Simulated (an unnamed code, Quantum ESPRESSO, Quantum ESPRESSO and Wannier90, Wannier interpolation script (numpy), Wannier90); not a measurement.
## Ni: intrinsic Hall effects

How large a transverse current does the Berry curvature of Ni drive, and how does it follow the filling?

Calculated with Quantum ESPRESSO and Wannier90; PBEsol, plane waves, spinors with spin–orbit coupling; Wannier interpolation.

**What experiment says.** Anomalous Hall conductivity: -646 S/cm (counted along the magnetisation); bulk nickel, as quoted in X. Wang, D. Vanderbilt, J. R. Yates and I. Souza, arXiv:0708.0858 (2007), Table II.

Most raw output is cut from this account.

## Step 1: Set-up

The structure is cubic, space group Fm-3m (No. 225). Conventional cell: a = 3.524 Å, b = 3.524 Å, c = 3.524 Å, α = 90.00°, β = 90.00°, γ = 90.00°. Ni has 12 Ni at 2.49 Å nearest.

The cell is taken from the Crystallography Open Database. 

## Step 2: The state with spin–orbit coupling

Anomalous and spin Hall currents need spin–orbit coupling here, so the states are spinors from the start. The run fixes the density and the energy scale for the windows of the Wannier step. With the coupling on, the direction of the moments lowers the symmetry and decides which components may be finite.

Starting order: parallel moments, majority spin along (0.00, 0.00, 1.00).

Contents of scf.in:

```
&control
  calculation = 'scf', prefix = 'w', outdir = './tmp', pseudo_dir = './pseudo'
/
&system
  ibrav = 0, nat = 1, ntyp = 1
  ecutwfc = 83
  occupations = 'smearing', smearing = 'fd', degauss = 0.003675
  nbnd = 29
  noncolin = .true., lspinorb = .true.
  starting_magnetization(1) = 0.067, angle1(1) = 0.0000, angle2(1) = 0.0000
/
&electrons
  conv_thr = 1e-09, mixing_beta = 0.4, mixing_mode = 'plain', electron_maxstep = 100
/
CELL_PARAMETERS angstrom
 0.00000000 1.76193500 1.76193500
 1.76193500 0.00000000 1.76193500
 1.76193500 1.76193500 0.00000000
ATOMIC_SPECIES
 Ni 1.0 Ni.upf
ATOMIC_POSITIONS crystal
 Ni 0.00000000 0.00000000 0.00000000
K_POINTS automatic
 10 10 10 0 0 0
```

On the command line:

```
$ OMP_NUM_THREADS=1 mpirun -n 4 pw.x -nk 4 -in scf.in > scf.out
```

Wall time 50 s (4 MPI ranks of Arm Neoverse N1, shared host); 3.3 min of CPU time.

Numbers from this step:

```yaml
fermi_energy: 18.31 eV
magnetization: 0, 0, 0.72 μB
absolute_magnetization: 0.81 μB
```

Spin moment in the sphere by atom:

| atom | x (μB) | y (μB) | z (μB) | size |
| --- | --- | --- | --- | --- |
| Ni1 | 0.000 | 0.000 | 0.759 | 0.759 |

The run ends ferromagnetic, in the typed pattern.

## Step 3: States along a path

A path that lies mostly off the mesh serves as the test of the interpolation.

Contents of bands.in:

```
&control
  calculation = 'bands', prefix = 'w', outdir = './tmp', pseudo_dir = './pseudo', verbosity = 'low'
/
&system
  ibrav = 0, nat = 1, ntyp = 1
  ecutwfc = 83
  occupations = 'smearing', smearing = 'fd', degauss = 0.003675
  nbnd = 29
  noncolin = .true., lspinorb = .true.
  starting_magnetization(1) = 0.067, angle1(1) = 0.0000, angle2(1) = 0.0000
/
&electrons
  conv_thr = 1e-09, mixing_beta = 0.4, mixing_mode = 'plain', electron_maxstep = 100, diago_full_acc = .true.
/
CELL_PARAMETERS angstrom
 0.00000000 1.76193500 1.76193500
 1.76193500 0.00000000 1.76193500
 1.76193500 1.76193500 0.00000000
ATOMIC_SPECIES
 Ni 1.0 Ni.upf
ATOMIC_POSITIONS crystal
 Ni 0.00000000 0.00000000 0.00000000
K_POINTS crystal_b
6
 0.00000000 0.00000000 0.00000000 10
 0.50000000 0.00000000 0.50000000 10
 0.62500000 0.25000000 0.62500000 10
 0.37500000 0.37500000 0.75000000 10
 0.00000000 0.00000000 0.00000000 10
 0.50000000 0.50000000 0.50000000 10
```

On the command line:

```
$ OMP_NUM_THREADS=1 mpirun -n 4 pw.x -nk 4 -in bands.in > bands.out
```

It took 18 s on 4 MPI ranks; 72 s of CPU time.

## Step 4: States on the Wannier mesh

This interface needs every point of a uniform mesh, without symmetry, and many empty states for the outer window.

Contents of nscf.in:

```
&control
  calculation = 'nscf', prefix = 'w', outdir = './tmp', pseudo_dir = './pseudo', verbosity = 'low'
/
&system
  ibrav = 0, nat = 1, ntyp = 1
  ecutwfc = 83
  occupations = 'smearing', smearing = 'fd', degauss = 0.003675
  nbnd = 46
  noncolin = .true., lspinorb = .true.
  starting_magnetization(1) = 0.067, angle1(1) = 0.0000, angle2(1) = 0.0000
  nosym = .true., noinv = .true.
/
&electrons
  conv_thr = 1e-09, mixing_beta = 0.4, mixing_mode = 'plain', electron_maxstep = 100, diago_full_acc = .true.
/
CELL_PARAMETERS angstrom
 0.00000000 1.76193500 1.76193500
 1.76193500 0.00000000 1.76193500
 1.76193500 1.76193500 0.00000000
ATOMIC_SPECIES
 Ni 1.0 Ni.upf
ATOMIC_POSITIONS crystal
 Ni 0.00000000 0.00000000 0.00000000
K_POINTS crystal
343
 0.0000000000 0.0000000000 0.0000000000 0.00291545
 0.0000000000 0.0000000000 0.1428571429 0.00291545
 0.0000000000 0.0000000000 0.2857142857 0.00291545
 ... (the rest of the uniform mesh)
```

On the command line:

```
$ OMP_NUM_THREADS=1 mpirun -n 4 pw.x -nk 4 -in nscf.in > nscf.out
```

Run time: 2.6 min. Hardware: 4 MPI ranks.

## Step 5: The interface to Wannier90

Overlaps between neighbouring points give spreads and the position operator; the spin matrices serve the spin current.

Contents of pw2wan.in:

```
&inputpp
  outdir = './tmp', prefix = 'w', seedname = 'w'
  write_mmn = .true., write_amn = .true., write_spn = .true., spn_formatted = .true., write_uHu = .true.
/
```

On the command line:

```
$ OMP_NUM_THREADS=1 mpirun -n 4 pw2wannier90.x -in pw2wan.in > pw2wannier90.out
```

Run time: 2 min. Hardware: 4 MPI ranks; 7.9 min of CPU time.

## Step 6: Wannier90

Wannier90 first disentangles the subspace, then fixes the gauge.

Contents of w.win:

```
num_wann = 18
num_bands = 38
exclude_bands = 1-8
dis_win_max = 59.66
dis_froz_max = 21.31
dis_num_iter = 200
dis_conv_tol = 1e-7
dis_mix_ratio = 0.8
num_iter = 200
conv_tol = 1e-6
conv_window = 4
num_print_cycles = 50
guiding_centres = true
spinors = true
spn_formatted = true
write_u_matrices = true
begin projections
f=0.000000,0.000000,0.000000:s;p;d
end projections
begin unit_cell_cart
ang
 0.00000000 1.76193500 1.76193500
 1.76193500 0.00000000 1.76193500
 1.76193500 1.76193500 0.00000000
end unit_cell_cart
begin atoms_frac
Ni 0.00000000 0.00000000 0.00000000
end atoms_frac
mp_grid = 7 7 7
begin kpoints
 0.0000000000 0.0000000000 0.0000000000
 0.0000000000 0.0000000000 0.1428571429
 0.0000000000 0.0000000000 0.2857142857
 ... (the rest of the uniform mesh)
end kpoints
```

On the command line:

```
$ OMP_NUM_THREADS=1 mpirun -n 4 wannier90.x w > wannier90.out
```

Numbers from this step:

```
gauge-invariant spread : 10.50 Å²
diagonal spread        : 3.51e-5 Å²
off-diagonal spread    : 6.644 Å²
total spread           : 17.14 Å²
```

## Step 7: Check of the interpolation

Before any sum the model is held against the path.

Contents of w.win:

```
(the same file with)
geninterp = true
```

On the command line:

```
$ OMP_NUM_THREADS=1 postw90.x w > geninterp.out
```

Wannier model against the run's bands. Electronic bands along the path, in eV, zero at the Fermi level; # counts the bands kept:

| point | #7 | #8 | #9 | #10 | #11 | #12 |
| --- | --- | --- | --- | --- | --- | --- |
| Γ | -1.70 | -1.66 | -1.33 | -1.32 | -0.61 | -0.61 |
| halfway | -1.70 | -1.35 | -1.01 | -0.81 | -0.80 | -0.25 |
| X | -0.56 | 0.12 | 0.40 | 0.41 | 2.13 | 2.16 |
| halfway | -0.66 | -0.47 | -0.05 | 0.33 | 3.35 | 3.52 |
| U | -1.19 | -0.84 | -0.46 | 0.12 | 5.72 | 5.96 |
| halfway | -1.47 | -0.76 | -0.74 | 0.21 | 6.27 | 6.50 |
| K | -1.19 | -0.84 | -0.46 | 0.12 | 5.72 | 5.96 |
| halfway | -1.78 | -1.68 | -1.08 | -0.99 | -0.50 | 0.30 |
| Γ | -1.70 | -1.66 | -1.33 | -1.32 | -0.61 | -0.61 |
| halfway | -1.57 | -1.45 | -1.31 | -1.25 | -0.53 | -0.47 |
| L | -0.73 | -0.67 | -0.38 | -0.34 | 0.16 | 0.21 |

The same for DFT:

| point | #7 | #8 | #9 | #10 | #11 | #12 |
| --- | --- | --- | --- | --- | --- | --- |
| Γ | -1.70 | -1.66 | -1.33 | -1.32 | -0.61 | -0.61 |
| X | -0.56 | 0.12 | 0.40 | 0.41 | 2.26 | 2.28 |
| U | -1.19 | -0.84 | -0.46 | 0.13 | 5.55 | 5.80 |
| K | -1.19 | -0.84 | -0.46 | 0.12 | 5.55 | 5.80 |
| Γ | -1.70 | -1.66 | -1.33 | -1.32 | -0.61 | -0.61 |
| L | -0.73 | -0.68 | -0.48 | -0.43 | 0.15 | 0.20 |

This step gave:

* miss along the path near the Fermi energy, r.m.s.: 0.0137 eV
* miss along the path near the Fermi energy, largest: 0.0963 eV

## Step 8: Hall conductivity by postw90

postw90 sums the same curvature point by point at zero temperature, here on a coarse mesh as a check of size and sign.

Contents of w.win:

```
(the same file with)
berry = true
berry_task = ahc
berry_kmesh = 35 35 35
berry_curv_adpt_kmesh = 3
berry_curv_adpt_kmesh_thresh = 200
fermi_energy_min = 17.3116
fermi_energy_max = 19.3116
fermi_energy_step = 0.1
```

On the command line:

```
$ OMP_NUM_THREADS=1 mpirun -n 4 postw90.x w > ahc.out
```

T = 0 K, mesh [35, 35, 35]. Table of anomalous Hall conductivity, xy by shift of the Fermi energy, zero at the Fermi energy typed for the model:

| shift of the Fermi energy (eV) | anomalous Hall conductivity, xy (S/cm) |
| --- | --- |
| -1.000 | -1285 |
| -0.900 | -1879 |
| -0.800 | -1514 |
| -0.700 | -2556 |
| -0.600 | -1534 |
| -0.500 | -521 |
| -0.400 | -384 |
| -0.300 | -23.7 |
| -0.200 | 242 |
| -0.100 | 1176 |
| 0.000 | 768 |
| 0.100 | 1645 |
| 0.200 | 1200 |
| 0.300 | 962 |
| 0.400 | 473 |
| 0.500 | 272 |
| 0.600 | 211 |
| 0.700 | 184 |
| 0.800 | 139 |
| 0.900 | 116 |
| 1.000 | 100 |

The scan is centred on the Fermi energy typed for the model. At zero temperature and on this coarse mesh it is a rough check: at zero shift it gives (-1, -1, 768) S/cm, and the dense sum at 300 K, made further on, gives (0, 0, 2301) at a Fermi energy moved by +18 meV. The two lie far apart, so the check confirms nothing.

## Step 9: Orbital magnetisation by postw90

The orbital magnetisation comes from the same model with one more set of matrix elements.

Contents of w.win:

```
(the same file with)
berry = true
berry_task = morb
berry_kmesh = 42 42 42
fermi_energy = 18.3116
```

On the command line:

```
$ OMP_NUM_THREADS=1 mpirun -n 4 postw90.x w > morb.out
```

M_orb = (0.0000, 0.0000, -0.0545) μB a cell, in postw90's sign (it counts the electron's negative charge, so orbital angular momentum parallel to the spin gives a negative number along the spin axis). The atom-centred orbital moment of the model is 0.058 μB; the modern theory also counts itinerant currents.

## Step 10: Sums over the zone

The Berry curvature peaks sharply where spin–orbit coupling splits states near the Fermi energy, so the sum is repeated on finer meshes, and a temperature smooths the occupation step.

A script takes Wannier90's subspace and gauge as they are, with no iterations of its own, and reads the exact spin matrices. Pairs of states closer than 0.02 eV are damped in the spin and orbital sums (the key broadening serves the optics alone). Meshes are rounded to multiples of the Wannier mesh, and the results are averaged over the point group, which imposes its zeros and equalities. Vectors are given as (σ_yz, σ_zx, σ_xy). The axis is that of the majority spin, which the programs print as a positive magnetization (up less down electrons); the magnetic moment of electrons points against their spin, so papers that count along it give the other sign.

Contents of berry.in:

```
seed = w
model = wannier90
reduce_mesh = true
fermi_energy = 18.31163
temperature = 300
threads = 4
electrons = 10
moments = -0.000 0.000 0.759
meshes = 49 49 49  105 105 105  154 154 154
outer_window = 8.96 59.66
frozen_window = 8.96 21.31
broadening = 0.1
plane = -0.0 -0.5 -0.5  0 1 0  0 0 1
plane_points = 61
node_window = 0.2
node_mesh = 14
```

On the command line:

```
$ python berry.py berry.in
```

Wall time 3.1 min (4 threads); peak memory 0.39 GiB; 11 min of CPU time.

The model follows the run's bands within 1.5 eV of the Fermi energy to 14 meV r.m.s. and 96 meV at worst, inside the 50 and 400 meV that were set as limits.

On the meshes from coarse to fine the Hall conductivity along the spin axis at 300 K reads 2251, 2493 and 2301 S/cm. The last step changes it by about 8 %.

On the meshes from coarse to fine the spin Hall component z:xy at 300 K reads 1308, 1322 and 1316 (hbar/e) S/cm. The last step changes it by under 1 %, so at the Fermi energy the sum has settled for this model.

T = 300 K, mesh [154, 154, 154]. The anomalous Hall conductivity, xy by shift of the Fermi energy, zero at the neutral filling:

shift of the Fermi energy (eV), anomalous Hall conductivity, xy (S/cm) and a bar from the least value:
```
    -1.50      -1351 ########
    -1.40       -670 ############
    -1.35       -417 ##############
    -1.25       -564 #############
    -1.20       -682 ############
    -1.10      -1088 ##########
    -1.00      -1568 #######
    -0.95      -1891 #####
    -0.85      -2600 #
    -0.75      -2768 
    -0.70      -2633 #
    -0.60      -1410 ########
    -0.55       -871 ###########
    -0.45       -462 ##############
    -0.35       -202 ###############
    -0.30        -68 ################
    -0.20        323 ##################
    -0.10       1215 ########################
    -0.05       1890 ############################
     0.00       2301 ##############################
     0.05       2150 #############################
     0.10       1760 ###########################
     0.20       1326 ########################
     0.30        844 #####################
     0.35        625 ####################
     0.45        339 ##################
     0.55        243 ##################
     0.60        213 ##################
     0.70        169 #################
     0.75        152 #################
     0.85        125 #################
     0.95        105 #################
     1.00         97 #################
     1.10         83 #################
     1.20         72 #################
     1.25         67 #################
     1.35         59 #################
     1.40         55 #################
     1.50         49 #################
```

T = 300 K, mesh [154, 154, 154]. Table of spin Hall conductivity, z:xy by shift of the Fermi energy, zero at the neutral filling:

| shift of the Fermi energy (eV) | spin Hall conductivity, z:xy ((hbar/e) S/cm) |
| --- | --- |
| -1.50 | -672 |
| -1.35 | -539 |
| -1.20 | -241 |
| -1.05 | -84.2 |
| -0.95 | 382 |
| -0.80 | 1256 |
| -0.65 | 507 |
| -0.50 | 242 |
| -0.35 | 294 |
| -0.20 | 492 |
| -0.05 | 1124 |
| 0.00 | 1316 |
| 0.05 | 1292 |
| 0.20 | 905 |
| 0.35 | 443 |
| 0.50 | 248 |
| 0.65 | 188 |
| 0.80 | 150 |
| 0.95 | 125 |
| 1.05 | 112 |
| 1.20 | 96.2 |
| 1.35 | 83.8 |
| 1.50 | 73.9 |

Sign(Ω) log10(1 + |Ω|/Å²), Ω along z of the filled states over k along [0.0, 1.0, 0.0] and k along [0.0, 0.0, 1.0].

Ten even steps from '_' (-1.66) to '@' (0.69), each cell a mean:
```
##**==++****##############%%@@@@%%%%############****++--####
++**++++******############**##%%####%%%%%%########++::##**++
++++++******##########****++##**----++**######**==..__----++
**********############********####**====**##**++==..::++****
##******############******########################--++######
##################################################**##%%####
######################################################%%####
##########****####################################--**%%####
######******######################################::**##%%##
%%##++++****######################################**..##%%%%
@@%%##****##########################################==##%%@@
@@%%##==##########################################****##%%@@
%%%%##..**######################################****++++##%%
##%%##**::######################################******######
####%%**--####################################****##########
####%%######################################################
####%%##**##################################################
######++--########################******############******##
****++::..==++**##**====**####********############**********
++----__..==**######**++----**##++****##########******++++++
++**##::++########%%%%%%####%%##**############******++++**++
####--++****############%%%%@@@@%%##############****++==**##
```
Columns: k along [0.0, 1.0, 0.0] from -0.5 to 0.5; rows upwards: k along [0.0, 0.0, 1.0] from -0.5 to 0.5.

Touching points found near the Fermi energy:

| k1 | k2 | k3 | lower band of the model | E - EF (eV) | Chern number (0: line or unresolved) |
| --- | --- | --- | --- | --- | --- |
| 0.1073 | 0.1073 | -0.2609 | 11 | -0.014 | 0 |
| -0.1073 | -0.1073 | 0.2609 | 11 | -0.014 | 0 |
| 0.3668 | 0.3668 | 0 | 11 | -0.015 | 1 |
| 0.4731 | 0.4668 | -0.0601 | 8 | 0.072 | 0 |
| -0.0054 | 0.3826 | 0.3881 | 10 | 0.079 | -1 |
| 0.3826 | -0.0054 | 0.3881 | 10 | 0.079 | -1 |
| 0.3682 | 0.3682 | 0.2609 | 11 | -0.014 | 0 |
| -0.3682 | -0.3682 | -0.2609 | 11 | -0.014 | 0 |
| -0.1073 | -0.3682 | 0 | 11 | -0.014 | 0 |
| -0.3682 | -0.1073 | 0 | 11 | -0.014 | 0 |
| 0.4678 | 0.4719 | -0.0603 | 8 | 0.071 | 0 |
| 0.1073 | 0.3682 | 0 | 11 | -0.014 | 0 |
| 0.3682 | 0.1073 | 0 | 11 | -0.014 | 0 |
| -0.3668 | -0.3668 | 0 | 11 | -0.015 | -1 |
| -0.3675 | -0.0526 | -0.4201 | 9 | -0.092 | 0 |
| -0.0526 | -0.3675 | -0.4201 | 9 | -0.092 | 0 |
| 0.3673 | -0.0528 | 0.3145 | 9 | -0.093 | 0 |
| -0.0528 | 0.3673 | 0.3145 | 9 | -0.093 | 0 |
| -0.0442 | 0.4558 | 0.5 | 8 | 0.054 | -1 |
| 0.4558 | -0.0442 | 0.5 | 8 | 0.054 | -1 |
| -0.4006 | -0.0326 | -0.3875 | 9 | -0.081 | -1 |
| -0.0326 | -0.4006 | -0.3875 | 9 | -0.081 | -1 |
| -0.4 | -0.4 | 0 | 8 | 0.039 | 1 |
| 0.3783 | 0.3783 | 0 | 10 | 0.005 | 0 |
| -0.3783 | -0.3783 | 0 | 10 | 0.005 | 0 |
| 0.0442 | -0.4558 | -0.5 | 8 | 0.054 | 1 |
| -0.4558 | 0.0442 | -0.5 | 8 | 0.054 | 1 |
| 0.4651 | -0.4756 | -0.0105 | 8 | 0.072 | 0 |
| -0.4756 | 0.4651 | -0.0105 | 8 | 0.072 | 0 |

## Step 11: Spin Hall conductivity by postw90

postw90 gives one component by its own formula, as a check of size and sign.

Contents of w.win:

```
(the same file with)
berry = true
berry_task = shc
shc_method = qiao
berry_kmesh = 42 42 42
shc_alpha = 1
shc_beta = 2
shc_gamma = 3
kubo_adpt_smr = false
kubo_smr_fixed_en_width = 0.1
fermi_energy_min = 17.3116
fermi_energy_max = 19.3116
fermi_energy_step = 0.1
```

On the command line:

```
$ OMP_NUM_THREADS=1 mpirun -n 4 postw90.x w > shc.out
```

T = 0 K, mesh [42, 42, 42]. Spin Hall conductivity, z:xy against shift of the Fermi energy, zero at the Fermi energy typed for the model:

| shift of the Fermi energy (eV) | spin Hall conductivity, z:xy ((hbar/e) S/cm) |
| --- | --- |
| -1.000 | 72.6 |
| -0.900 | 416 |
| -0.800 | 988 |
| -0.700 | 740 |
| -0.600 | 303 |
| -0.500 | 214 |
| -0.400 | 241 |
| -0.300 | 284 |
| -0.200 | 381 |
| -0.100 | 487 |
| 0.000 | 1098 |
| 0.100 | 862 |
| 0.200 | 838 |
| 0.300 | 521 |
| 0.400 | 326 |
| 0.500 | 235 |
| 0.600 | 182 |
| 0.700 | 161 |
| 0.800 | 133 |
| 0.900 | 112 |
| 1.000 | 98.8 |

The scan is centred on the Fermi energy typed for the model. At zero temperature and on this coarse mesh it is a rough check: at zero shift it gives 1098, and the dense sum at 300 K gave 1316 for this component. The two also damp close pairs of states differently (0.1 and 0.02 eV), which matters where spin–orbit splittings are that small.

## Step 12: A check by hand

The volume an atom is 10.94 Å³, and its cube root, d = 2.22 Å, serves as a length scale. One conductance quantum over that length gives (e²/h)/d = 3.874×10⁻⁵ S / 2.22×10⁻⁸ cm = 1745 S/cm. The computed 2301 S/cm is 1.32 of that. For a sample with a resistivity of 50 μΩ cm (σ = 2×10⁴ S/cm, a value assumed for the example) the Hall angle would be 2301/20000 = 12 %.

## Step 13: Summary of results

```json
{"state": "ferromagnetic", "anomalous Hall conductivity at 300 K (yz, zx, xy)": "0, 0, 2301 S/cm", "anomalous Nernst conductivity at 300 K": "0, 0, -1.7 A/(m K), in doubt", "spin Hall conductivity z:xy (spin:current,field) at 300 K": "1316 (hbar/e) S/cm", "Wannier functions": "18, miss along the path 14 meV r.m.s. near the Fermi energy"}
```

At 300 K the intrinsic Hall conductivity along the spin axis is 2301 S/cm. The spin Hall conductivity z:xy is 1316 (hbar/e) S/cm, of the size found in the strongest spin Hall conductors. Within ±1.0 eV this spin Hall component is largest in size, about 1316, with the Fermi energy shifted by 0.00 eV; away from zero shift the mesh wasn't checked. In doubt: the Nernst value (not converged in the mesh). A shift of the Fermi energy by ±0.1 eV moves the largest component between 1215 and 2301 S/cm, so doping, disorder or another functional can change it much. The curvature is concentrated in small spots (up to 526 Å² on the map), which is why the sums need dense meshes. The search found 11 touching points with a Chern number within 0.2 eV of the Fermi energy; their charges sum to -3, so the list is not whole. In the results only the spin Hall component with the spin along the moments is given; where spin–orbit splittings are small, it also hangs on the damping of close pairs (0.02 eV here). Only the intrinsic part is computed; wherever there are carriers, scattering adds side-jump and skew parts of either sign. The typed magnetic state was kept.

Computed beside measured (counted along the magnetisation):

| run | computed (S/cm) | measured | ratio |
| --- | --- | --- | --- |
| PBEsol | -2301 | -646 | 3.56 |

Verdict: The last run gives 3.56 of the measured value, a clear miss. The cited paper computes -2203 S/cm itself, close to the value here, so the miss is not peculiar to this run. The direction of the moments in the measurement isn't matched here. Measured values hold side-jump and skew-scattering parts, disorder and temperature, and differ between samples; the intrinsic part is sensitive to where the functional puts states near the Fermi energy.

[Logs and program files are shortened in this print: banners, set-up blocks, solver, clock and traceback lines can be left out without a mark of their own.]

[Logs are printed without paths, hosts, clocks, repeated set-up lines and the standing remarks that a program may print on its own settings, such as how far it seeks lower states.]

[Hosts, paths, dates, database ids (printed as entryN), source tags and the programs' standing remarks are cut or masked in the printed files.]

[Where a cell is said to come from a database of computed structures, the database is the Materials Project.]

[Lattice constants of own cells that a recipe calls measured were typed without a cited source.]

[This study's Quantum ESPRESSO runs used version 7.5.]
